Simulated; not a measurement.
## AlP (F-43m): refractive index against wavelength

The refractive index of AlP (F-43m) below the direct gap (3.35 eV on the mesh) is read from one computed spectrum, n = √(Re ε).

The structure is cubic, space group F-43m (No. 216). Conventional cell: a = 5.451 Å, b = 5.451 Å, c = 5.451 Å, α = 90.00°, β = 90.00°, γ = 90.00°. Around P on site c lie 4 Al at 2.36 Å. Al on site a is surrounded by 4 P at 2.36 Å.

Method: PBE, independent particles, k-mesh 10×10×10 with interpolation inside its cells, Gaussian parameter 0.2 eV.

Launch of the response step: `dft run input.yaml --threads 2 --pin off --max-ram 5120MiB --backend cpu --events-out ev --progress --plain --runs-dir out`. The run took 10 s, on 2 threads of Arm Neoverse V1, with other jobs on the host.

| wavelength (nm) | photon energy E (eV) | n |
| --- | --- | --- |
| 1550 | 0.800 | 2.9873 |
| 1310 | 0.946 | 3.0023 |
| 1064 | 1.165 | 3.0303 |
| 850 | 1.459 | 3.0794 |
| 700 | 1.771 | 3.1492 |
| 633 | 1.959 | ? |
| 532 | 2.331 | 3.3371 |

In the single-oscillator model n² − 1 = E₀E_d/(E₀² − E²), so 1/(n² − 1) = E₀/E_d − E²/(E₀E_d) is linear in E².

Working, on the rows shown:

| x = E² (eV²) | y = 1/(n² − 1) |
| --- | --- |
| 0.639837 | 0.1262 |
| 0.895757 | 0.124785 |
| 1.35784 | 0.122209 |
| 2.12762 | 0.117887 |
| 3.13716 | 0.11214 |
| 5.43137 | 0.0986559 |

Means: x̄ = 2.2649, ȳ = 0.11698. Σ(x − x̄)(y − ȳ) = -0.09278, Σ(x − x̄)² = 16.14. Slope = -0.09278 / 16.14 = -0.005747; intercept = ȳ − slope · x̄ = 0.13. Turned back into n, the line misses the rows shown by at most 0.0022.

**Question.** Predict the last column of the withheld row from the fit.

**Answer.** At x = 3.8364 the line gives y = 0.10795, that is 3.2037. The run gave 3.2016, so the interpolation is off by 0.0021, 0.6 % of the range in the table.

Refitted with all rows, the slope is -0.005735 and the intercept 0.12999. These give E₀ = √(intercept/−slope) = 4.76 eV and E_d = E₀/intercept = 36.6 eV; E₀ is 1.4 times the direct gap. The electronic limit at long wavelengths, without lattice vibrations, is n = √(1 + 1/intercept) = 2.948. The cell comes from an older database entry, whose edges can be off by a per cent or so. Excitons are left out and so are local fields; PBE gaps are as a rule too small.
